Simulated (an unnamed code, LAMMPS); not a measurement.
# Structural relaxation of a frame of liquid mixture of ethanethiol and H2O from 300 K (108 atoms)

Wanted: the relaxed structure of a frame of liquid mixture of ethanethiol and H2O from 300 K (108 atoms) and its electronic structure.

Program: the unnamed code. Level of theory: Kohn-Sham DFT, LDA, PAW (set soft_2), plane waves. Results are calculated unless marked as measured.

Report form: the programs' logs are mostly left out.

## Step 1: The starting structure

The cell holds 108 atoms: 18 C, 9 S, 72 H and 9 O. Its edges and angles: a = 11.120 Å, b = 11.120 Å, c = 11.120 Å, α = 90.0°, β = 90.0°, γ = 90.0°. 9 ethanethiol, 9 H2O placed at random, at 0.871 g/cm³; overlaps pushed apart, then 10 ps at 450 K with MMFF94 bonds, angles, torsions, charges and radii (Halgren, J. Comput. Chem. 17, 490 (1996)) in harmonic and 12-6 forms; SPC/E water (Berendsen, Grigera and Straatsma, J. Phys. Chem. 91, 6269 (1987)). Snapshot after 20 ps at 300 K and fixed volume.

Before any run, some limits are plain. The network of contacts between molecules at the start is that of the classical potential that made the cell. The functional has no dispersion term, which matters for the binding between molecules or layers, where LDA binds through overlap of densities alone. Only the Γ point is sampled, in a cell whose shortest periodic width is 11 Å.

## Step 2: How the cell was made

A classical potential supplies the starting structure, since it reaches far longer times than DFT.

This step: classical MD, MMFF94 bonds, angles, torsions, charges and radii (Halgren, J. Comput. Chem. 17, 490 (1996)) in harmonic and 12-6 forms; SPC/E water (Berendsen, Grigera and Straatsma, J. Phys. Chem. 91, 6269 (1987)) (LAMMPS 22 Jul 2025 - Update 4).

The input, in.lmp:

```
# liquid mixture of ethanethiol and H2O
units real
atom_style full
boundary p p p
bond_style harmonic
angle_style harmonic
dihedral_style opls
improper_style harmonic
special_bonds lj 0 0 0.5 coul 0 0 0.75
read_data data.lmp
neigh_modify delay 0 every 1 check yes one 4000
comm_modify cutoff 12.0
timestep 0.5
thermo_style custom step time temp pe press density
thermo_modify norm yes
# push overlapping molecules apart
pair_style soft 2.6
pair_coeff * * 0.0
variable a equal ramp(1,60)
fix ad all adapt 1 pair soft a * * v_a
velocity all create 450 477728 mom yes dist gaussian
fix lim all nve/limit 0.03
fix lan all langevin 450 450 50 477729 zero yes
thermo 1000
run 3000 post no
unfix ad
pair_style lj/cut/coul/long 9.0
pair_modify mix arithmetic tail yes
pair_coeff 1 1 0.0678 3.3680   # C
pair_coeff 2 2 0.2681 3.7370   # S
pair_coeff 3 3 0.0216 2.5400   # H
pair_coeff 4 4 0.0100 1.2000   # H
pair_coeff 5 5 0.1553 3.1660   # O
pair_coeff 6 6 0.0000 1.0000   # H
# [... 19 lines left out ...]
compute msd all msd com yes
thermo 5000
fix md all nvt temp 300 300 100
run 20000 post no
print "== T300: mean square displacement over the hold $(c_msd[4]:%.2f) A^2"
unfix md
uncompute msd
write_dump all custom T300.dump id type xs ys zs modify sort id
```

Started as:

```console
lmp -in in.lmp -log none -nocite
```

The input also reads data.lmp (atoms, bonds and types; not printed here).

## Step 3: Single point at the start

A single point comes first, to see the forces before anything moves.

The input, input.yaml:

```yaml
crystal:
  lattice:
    - [11.1203, 0.0, 0.0]
    - [0.0, 11.1203, 0.0]
    - [0.0, 0.0, 11.1203]
  atoms:
    - { symbol: C, position: [0.26042, 0.03493, 0.37013] }
    - { symbol: C, position: [0.19052, 0.97137, 0.4705] }
    - { symbol: S, position: [0.03425, 0.97385, 0.44246] }
    - { symbol: H, position: [0.35125, 0.04666, 0.39059] }
    - { symbol: H, position: [0.23176, 0.12795, 0.37398] }
    - { symbol: H, position: [0.24663, 0.99664, 0.28253] }
    - { symbol: H, position: [0.19764, 0.02876, 0.55933] }
    - { symbol: H, position: [0.21398, 0.87723, 0.495] }
    - { symbol: H, position: [0.04159, 0.96065, 0.32116] }
    - { symbol: C, position: [0.67978, 0.20624, 0.4397] }
    - { symbol: C, position: [0.80316, 0.25939, 0.45787] }
    - { symbol: S, position: [0.87232, 0.29253, 0.31614] }
    - { symbol: H, position: [0.67869, 0.13699, 0.36577] }
    - { symbol: H, position: [0.62294, 0.2847, 0.41039] }
    - { symbol: H, position: [0.64435, 0.16944, 0.52309] }
    - { symbol: H, position: [0.85583, 0.19137, 0.50446] }
    - { symbol: H, position: [0.80228, 0.34192, 0.50577] }
    - { symbol: H, position: [0.84709, 0.1834, 0.26373] }
    - { symbol: C, position: [0.27019, 0.25975, 0.03885] }
    - { symbol: C, position: [0.15724, 0.2905, 0.11346] }
    - { symbol: S, position: [0.06383, 0.14761, 0.11214] }
    - { symbol: H, position: [0.31605, 0.34226, 0.03786] }
    - { symbol: H, position: [0.24064, 0.23465, 0.94715] }
    - { symbol: H, position: [0.32135, 0.19017, 0.08195] }
    - { symbol: H, position: [0.10084, 0.3611, 0.07747] }
    - { symbol: H, position: [0.19053, 0.31824, 0.19639] }
    - { symbol: H, position: [0.00823, 0.16596, 0.00263] }
    - { symbol: C, position: [0.809, 0.59352, 0.12901] }
    - { symbol: C, position: [0.8798, 0.67102, 0.21207] }
    - { symbol: S, position: [0.03878, 0.66272, 0.1777] }
    - { symbol: H, position: [0.82208, 0.49695, 0.13016] }
    - { symbol: H, position: [0.81677, 0.62553, 0.0441] }
    - { symbol: H, position: [0.7133, 0.59204, 0.14635] }
    - { symbol: H, position: [0.86361, 0.64146, 0.30498] }
    - { symbol: H, position: [0.86005, 0.76861, 0.20199] }
    - { symbol: H, position: [0.03049, 0.70914, 0.06923] }
    - { symbol: C, position: [0.35324, 0.66174, 0.03261] }
    - { symbol: C, position: [0.26726, 0.72131, 0.94658] }
    - { symbol: S, position: [0.20838, 0.85685, 0.00508] }
    - { symbol: H, position: [0.42266, 0.7289, 0.06339] }
    - { symbol: H, position: [0.39823, 0.58043, 0.99118] }
    - { symbol: H, position: [0.30084, 0.63155, 0.11466] }
    - { symbol: H, position: [0.19156, 0.66526, 0.92789] }
    - { symbol: H, position: [0.31801, 0.7469, 0.86845] }
    - { symbol: H, position: [0.1402, 0.81307, 0.0983] }
    - { symbol: C, position: [0.51168, 0.51456, 0.32829] }
    - { symbol: C, position: [0.38819, 0.51866, 0.38468] }
    - { symbol: S, position: [0.37334, 0.67033, 0.44386] }
    - { symbol: H, position: [0.58902, 0.52617, 0.39048] }
    - { symbol: H, position: [0.51882, 0.58014, 0.25847] }
    - { symbol: H, position: [0.51424, 0.42326, 0.28965] }
    - { symbol: H, position: [0.37468, 0.45481, 0.46074] }
    - { symbol: H, position: [0.31047, 0.50392, 0.3206] }
    - { symbol: H, position: [0.46175, 0.71642, 0.37804] }
    - { symbol: C, position: [0.88513, 0.61464, 0.57329] }
    - { symbol: C, position: [0.99879, 0.54418, 0.59774] }
    - { symbol: S, position: [0.04294, 0.56895, 0.75049] }
    - { symbol: H, position: [0.81806, 0.60746, 0.64346] }
    - { symbol: H, position: [0.84347, 0.59586, 0.48623] }
    - { symbol: H, position: [0.89836, 0.70968, 0.57176] }
    - { symbol: H, position: [0.07672, 0.57372, 0.54603] }
    - { symbol: H, position: [0.99033, 0.45565, 0.58039] }
    - { symbol: H, position: [0.09964, 0.67674, 0.72454] }
    - { symbol: C, position: [0.5636, 0.88904, 0.27527] }
    - { symbol: C, position: [0.55564, 0.98003, 0.1779] }
    - { symbol: S, position: [0.70605, 0.99364, 0.11882] }
    - { symbol: H, position: [0.60437, 0.80321, 0.2467] }
    - { symbol: H, position: [0.47144, 0.87812, 0.31057] }
    - { symbol: H, position: [0.61865, 0.91743, 0.3487] }
    - { symbol: H, position: [0.52296, 0.06916, 0.21136] }
    - { symbol: H, position: [0.49807, 0.95639, 0.10062] }
    - { symbol: H, position: [0.71248, 0.87587, 0.09811] }
    - { symbol: C, position: [0.54554, 0.88224, 0.70725] }
    - { symbol: C, position: [0.57412, 0.75097, 0.71014] }
    - { symbol: S, position: [0.65005, 0.735, 0.8519] }
    - { symbol: H, position: [0.62791, 0.93625, 0.69097] }
    - { symbol: H, position: [0.50537, 0.92284, 0.78408] }
    - { symbol: H, position: [0.48358, 0.89108, 0.63116] }
    [... 24 atom lines left out ...]
    - { symbol: O, position: [0.89041, 0.32088, 0.83968] }
    - { symbol: H, position: [0.95362, 0.25832, 0.82639] }
    - { symbol: H, position: [0.92185, 0.40116, 0.81413] }
    - { symbol: O, position: [0.33494, 0.38141, 0.73962] }
    - { symbol: H, position: [0.30982, 0.46334, 0.71236] }
    - { symbol: H, position: [0.29517, 0.31922, 0.68826] }
kpoints:
  mp_grid: { grid: [1, 1, 1] }
hamiltonian:
  xc: lda
scf:
  occupations: { method: fixed }
output:
  forces: true
  stress: true
  populations: true
  dos:
    method: { smearing: { sigma: 0.08 } }
    de: 0.1
    projected: { site_lists: { C: [C], H: [H], O: [O], S: [S] } }
  eigenvalues: true
```

Started as:

```console
dft run input.yaml --threads 4 --pin off --max-ram 8192MiB --backend cpu --events-out ev --progress --plain --runs-dir out
```

Elapsed: 9.7 s, on 4 threads of Arm Neoverse V2, shared host; peak memory 1.2 GiB; 37 s of CPU time.

The run gave:

| Quantity | Value |
| --- | --- |
| free energy | -18326.8217 eV |
| free energy per atom | -169.6928 eV/atom |
| SCF cycles | 10 |
| pressure | 0.189 GPa |
| r.m.s. force component | 0.7933 eV/Å |
| longest force | 4.029 eV/Å |
| Fermi energy | -0.9856 eV |
| gap (highest filled to lowest empty level) | 2.735 eV |
| spilling of the projection | 0.01265 |

The r.m.s. force component of 0.79 eV/Å and the pressure of 0.19 GPa set the starting point.

Length of the force by element:

```tsv
element	coordination	atoms	mean length of the force (eV/Å)	spread	least	most
C	all	18	1.90	1.02	0.181	4.03
H	all	72	0.964	0.662	0.185	3.89
O	all	9	0.738	0.403	0.176	1.52
S	all	9	1.23	0.463	0.428	2.14
```

## Step 4: Cell and atoms relaxed

Cell and atoms are freed together, to release stress as well as forces.

input.yaml, the sections that differ from step 3:

```yaml
output:
  forces: true
relax:
  f_tol: 0.05
  max_steps: 200
  cell: {}
# crystal, kpoints, hamiltonian, scf: as in step 3
```

Elapsed: 4.9 min, on 4 threads; peak memory 1.1 GiB.

Step by step (22 of 71):

```tsv
step	energy less that of the first step (eV)	largest force component (eV/Å)	pressure (GPa)	volume (Å³)
1	0.0000	3.9896	0.19	1375.15
4	-5.5702	0.7233	-0.48	1194.26
8	-6.8641	0.3434	-0.24	1079.97
11	-7.2139	0.9255	-0.11	1068.53
14	-7.5133	0.7182	-0.05	1051.54
18	-7.7745	0.3178	-0.17	1039.10
21	-7.8806	0.4065	-0.04	1037.05
24	-7.9659	0.1572	-0.03	1031.56
28	-8.0994	0.1380	-0.12	1019.03
31	-8.1764	0.1235	-0.13	1018.60
34	-8.2615	0.2812	-0.02	1010.48
38	-8.3901	0.3634	-0.03	1001.66
41	-8.4385	0.4337	0.00	999.39
44	-8.5011	0.2525	-0.07	994.33
48	-8.5061	0.1992	0.03	990.71
51	-8.3231	0.0741	0.01	967.21
54	-8.3680	0.1692	-0.09	957.64
58	-8.3624	0.4293	0.23	962.36
61	-8.4049	0.0859	-0.02	961.36
64	-8.4047	0.0443	-0.05	963.91
68*	-8.3363	0.0314	-0.07	966.03
71*	-8.3396	0.0269	0.00	961.18
```

Relaxation steps marked * repeat the geometry before them on a plane-wave basis chosen anew for their cell, so energy and pressure can jump there. Other such steps can lie between the rows shown. Relaxation steps 33, 40, 48, 58 were tried and not accepted.

```tsv
cell as run	before	after	change
a (Å)	11.120	9.658	-13.1 %
b (Å)	11.120	9.710	-12.7 %
c (Å)	11.120	10.338	-7.0 %
α (°)	90.00	84.75	-5.8 %
β (°)	90.00	93.82	+4.2 %
γ (°)	90.00	86.51	-3.9 %
volume (Å³/atom)	12.73	8.90	-30.1 %
```

The atoms that moved most (Å, as changes of fractional coordinates times the final cell):

```tsv
atom	dx	dy	dz	length
H81	0.482	2.448	-0.927	2.661
H40	-0.080	-2.509	0.206	2.518
H72	0.998	1.944	0.346	2.212
H26	-1.433	-1.558	0.488	2.172
H77	0.292	0.648	-2.007	2.129
H44	1.809	-0.809	0.623	2.077
H42	-0.408	-1.470	-1.201	1.941
H86	-1.135	1.268	-0.644	1.819
```

The relaxation changed the energy by -77.2 meV/atom, and atoms moved by 1.1 Å r.m.s., 2.7 Å at most.

## Step 5: Structure statistics after relaxation

Bonds before and after, by the cutoffs listed below:

```tsv
pair	bonds before	bonds after	mean before (Å)	mean after (Å)	spread before (Å)	spread after (Å)
H-C	45	45	1.090	1.104	0.032	0.002
H-O	18	18	1.000	1.011	0.000	0.020
H-S	9	9	1.354	1.374	0.025	0.012
C-C	9	9	1.509	1.498	0.018	0.002
C-S	9	9	1.805	1.811	0.037	0.005
```

Density 1.25 g/cm³, 8.900 Å³ an atom.

g(r), total and by pair (bins of 0.2 Å):

```tsv
r (Å)	total	H-H	H-C	H-O	H-S	C-C	C-O
0.90	0.41	0.00	0.00	3.73	0.00	0.00	0.00
1.10	3.08	0.00	10.50	6.70	0.00	0.00	0.00
1.30	0.31	0.00	0.00	0.00	2.81	0.00	0.00
1.50	0.49	0.06	0.00	1.80	0.00	9.63	0.00
1.70	1.02	2.08	0.00	0.83	0.00	0.00	0.00
1.90	0.25	0.08	0.00	0.33	0.00	0.00	0.00
2.10	1.15	0.97	2.84	0.14	0.65	0.00	0.00
2.30	0.74	0.91	0.26	0.55	1.94	0.00	0.00
2.50	1.21	2.06	0.38	0.56	0.69	0.00	0.00
2.70	0.74	0.79	0.57	0.63	0.65	0.00	0.00
2.90	0.94	0.81	0.92	2.01	1.38	0.00	0.00
3.10	1.15	1.15	1.02	1.41	1.67	0.23	0.71
3.30	0.87	0.74	0.97	1.19	0.96	0.41	1.07
3.50	0.99	0.93	0.99	1.00	0.86	1.73	1.97
3.70	1.15	1.03	1.08	1.07	0.98	0.89	2.42
3.90	1.04	1.17	0.91	0.74	0.74	0.93	1.58
4.10	0.89	0.83	0.91	0.92	0.92	1.12	1.24
4.30	1.06	1.01	1.23	1.09	0.99	1.02	1.14
4.50	0.98	0.93	1.08	1.01	0.93	0.93	0.81
4.70	1.02	1.09	0.80	1.17	1.26	0.95	0.85
```

Bonds by pair of elements; cutoffs follow the first minimum of g(r), held within bounds set by covalent radii, and pairs that aren't listed don't count as bonded:

```tsv
pair A-B	cutoff (Å)	bonds	mean length (Å)	spread (Å)	shortest (Å)	B about A	A about B
H-C	1.34	45	1.10	0.002	1.10	0.625	2.5
H-O	1.21	18	1.01	0.02	0.985	0.25	2
H-S	1.7	9	1.37	0.012	1.36	0.125	1
C-C	1.85	9	1.50	0.002	1.50	1	1
C-S	2.21	9	1.81	0.005	1.80	0.5	1
```

How many atoms have how many bonded neighbours:

```tsv
element	mean	1	2	4
C	4	0	0	18
H	1	72	0	0
O	2	0	9	0
S	2	0	9	0
```

Bond angles (no mean is given where the spread exceeds 20°):

```tsv
angle	count	mean (°)	spread (°)
C-C-H	45	111	0.9
H-C-H	36	108	0.6
H-C-S	18	106	1.8
C-C-S	9	113	1
C-S-H	9	96.4	1
```

First main peaks of g(r), for some of the pairs, lie near 1.8 Å (H-H), 1.1 Å (H-C), 1.0 Å (H-O), 1.4 Å (H-S), 1.5 Å (C-C) and 3.7 Å (C-O). By these cutoffs all C atoms have 4, all H atoms have 1, all O atoms have 2 and all S atoms have 2 bonded neighbours. The C-C-H angle averages 111° with a spread of 0.9°.

[end of part 1 of 2]

[Logs are printed without paths, hosts, clocks, repeated set-up lines and the standing remarks that a program may print on its own settings, such as how far it seeks lower states.]

[Hosts, paths, dates, database ids (printed as entryN), source tags and the programs' standing remarks are cut or masked in the printed files.]

[The MMFF94 radii named for the starting cell were scaled by 0.96; in molecules described by MMFF94, hydrogen bound to N, O or S took a small fixed 12-6 site in their place.]
